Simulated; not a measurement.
## ZnCr2S4 (Kalininite): parallel and opposed starts: cost of one run

PBE with U = 3.5 eV on Cr d; plane-wave spin-polarised DFT, collinear, default PAW files, self-consistent single point. The cell holds 14 atoms.

To compare like with like, the orbital state of the lowest run so far is carried over.

input.yaml reads:

```yaml
crystal:
  lattice:
    - [0.0, 4.993, 4.993]
    - [4.993, 0.0, 4.993]
    - [4.993, 4.993, 0.0]
  atoms:
    - { symbol: Zn, position: [0.0, 0.0, 0.0] }
    - { symbol: Zn, position: [0.25, 0.25, 0.25] }
    - { symbol: Cr, position: [0.625, 0.625, 0.625], spin: 3.0 }
[... 5 atom lines left out ...]
    - { symbol: S, position: [0.3842, 0.3842, 0.8474] }
    - { symbol: S, position: [0.8658, 0.4026, 0.8658] }
    - { symbol: S, position: [0.8474, 0.3842, 0.3842] }
    - { symbol: S, position: [0.8658, 0.8658, 0.8658] }
    - { symbol: S, position: [0.3842, 0.8474, 0.3842] }
    - { symbol: S, position: [0.8658, 0.8658, 0.4026] }
magnetization:
  spin_polarized: true
kpoints:
  mp_grid: { grid: [4, 4, 4] }
hamiltonian:
  xc: pbe
  hubbard:
    occupation_matrices:
      a2_more:
        matrix:
          - [0.5092, -0.0055, -0.0055, 0.0, -0.0109]
          - [-0.0055, 0.9867, -0.0009, -0.0095, 0.0009]
          - [-0.0055, -0.0009, 0.9867, 0.0095, 0.0009]
          - [0.0, -0.0095, 0.0095, 0.5092, 0.0]
          - [-0.0109, 0.0009, 0.0009, 0.0, 0.9867]
      a2_less:
        matrix:
          - [0.2622, -0.0001, -0.0001, 0.0, -0.0003]
          - [-0.0001, 0.0567, -0.001, -0.0003, 0.001]
          - [-0.0001, -0.001, 0.0567, 0.0003, 0.001]
          - [0.0, -0.0003, 0.0003, 0.2622, 0.0]
          - [-0.0003, 0.001, 0.001, 0.0, 0.0567]
      a3_more:
        matrix:
          - [0.5092, 0.0055, -0.0055, 0.0, 0.0109]
          - [0.0055, 0.9867, 0.0009, 0.0095, 0.0009]
          - [-0.0055, 0.0009, 0.9867, 0.0095, -0.0009]
          - [0.0, 0.0095, 0.0095, 0.5092, 0.0]
          - [0.0109, 0.0009, -0.0009, 0.0, 0.9867]
      a3_less:
        matrix:
          - [0.2622, 0.0001, -0.0001, 0.0, 0.0003]
          - [0.0001, 0.0567, 0.001, 0.0003, 0.001]
          - [-0.0001, 0.001, 0.0567, 0.0003, -0.001]
          - [0.0, 0.0003, 0.0003, 0.2622, 0.0]
          - [0.0003, 0.001, -0.001, 0.0, 0.0567]
      a4_more:
        matrix:
          - [0.5092, 0.0055, 0.0055, 0.0, -0.0109]
          - [0.0055, 0.9867, -0.0009, 0.0095, -0.0009]
          - [0.0055, -0.0009, 0.9867, -0.0095, -0.0009]
          - [0.0, 0.0095, -0.0095, 0.5092, 0.0]
          - [-0.0109, -0.0009, -0.0009, 0.0, 0.9867]
      a4_less:
        matrix:
          - [0.2622, 0.0001, 0.0001, 0.0, -0.0003]
          - [0.0001, 0.0567, -0.001, 0.0003, -0.001]
          - [0.0001, -0.001, 0.0567, -0.0003, -0.001]
          - [0.0, 0.0003, -0.0003, 0.2622, 0.0]
          - [-0.0003, -0.001, -0.001, 0.0, 0.0567]
      a5_more:
        matrix:
          - [0.5092, -0.0055, 0.0055, 0.0, 0.0109]
          - [-0.0055, 0.9867, 0.0009, -0.0095, -0.0009]
          - [0.0055, 0.0009, 0.9867, -0.0095, 0.0009]
          - [0.0, -0.0095, -0.0095, 0.5092, 0.0]
          - [0.0109, -0.0009, 0.0009, 0.0, 0.9867]
      a5_less:
        matrix:
          - [0.2622, -0.0001, 0.0001, 0.0, 0.0003]
          - [-0.0001, 0.0567, 0.001, -0.0003, -0.001]
          - [0.0001, 0.001, 0.0567, -0.0003, 0.001]
          - [0.0, -0.0003, -0.0003, 0.2622, 0.0]
          - [0.0003, -0.001, 0.001, 0.0, 0.0567]
    sites:
      - { site: 2, l: d, u_eff: 3.5, starting_ns: [{ spin: up, occupation_matrix: a2_more }, { spin: down, occupation_matrix: a2_less }] }
      - { site: 3, l: d, u_eff: 3.5, starting_ns: [{ spin: up, occupation_matrix: a3_more }, { spin: down, occupation_matrix: a3_less }] }
      - { site: 4, l: d, u_eff: 3.5, starting_ns: [{ spin: up, occupation_matrix: a4_less }, { spin: down, occupation_matrix: a4_more }] }
      - { site: 5, l: d, u_eff: 3.5, starting_ns: [{ spin: up, occupation_matrix: a5_less }, { spin: down, occupation_matrix: a5_more }] }
scf:
  occupations: { method: fermi_dirac, width: 0.1 }
  lower_state_search: "off"
checkpoint:
  write: ground.run
  compress: false
  write_wavefunctions: false
  write_every: 100000
```

Started as:

```sh
$ dft run input.yaml --threads 4 --pin off --max-ram 15360MiB --backend cpu --events-out ev --progress --plain --runs-dir out
```

The cutoff in use is 420 eV. For reference, a run of the same kind (14 atoms, 8 k-points, 84 bands, 4,909 plane waves and two spins; 21 SCF cycles) took 15 s and 1 GiB on the same hardware.

Q: Estimate wall time and peak memory on 4 threads of Arm Neoverse V1, shared host.

A cutoff of 420 eV is a sphere of radius 10.5 Å⁻¹, so a cell of 249 Å³ holds about V·G³/6π² = 4,865 plane waves. Symmetry cuts the 4×4×4 mesh from 64 to 24 points. The run has 24 k-points, 84 bands, 4,909 plane waves and two spins. Taking the work of a cycle as k-points × spins × bands × plane waves, that is 3 times the reference, or 45 s at the reference's 21 cycles. The run needed 14 SCF cycles, which makes it about 30 s. One copy of the wavefunctions takes 0.29 GiB at 16 bytes a coefficient, against 0.098 GiB in the reference; grids, projectors and work arrays come on top. Measured: about 32 s, with a peak of 1.5 GiB. The estimate holds within 25 %.

[Logs and program files are shortened in this print: banners, set-up blocks, solver, clock and traceback lines can be left out without a mark of their own.]

[Logs are printed without paths, hosts, clocks, repeated set-up lines and the standing remarks that a program may print on its own settings, such as how far it seeks lower states.]

[Hosts, paths, dates, database ids (printed as entryN), source tags and the programs' standing remarks are cut or masked in the printed files.]

[Where a cell is said to come from a database of computed structures, the database is the Materials Project.]
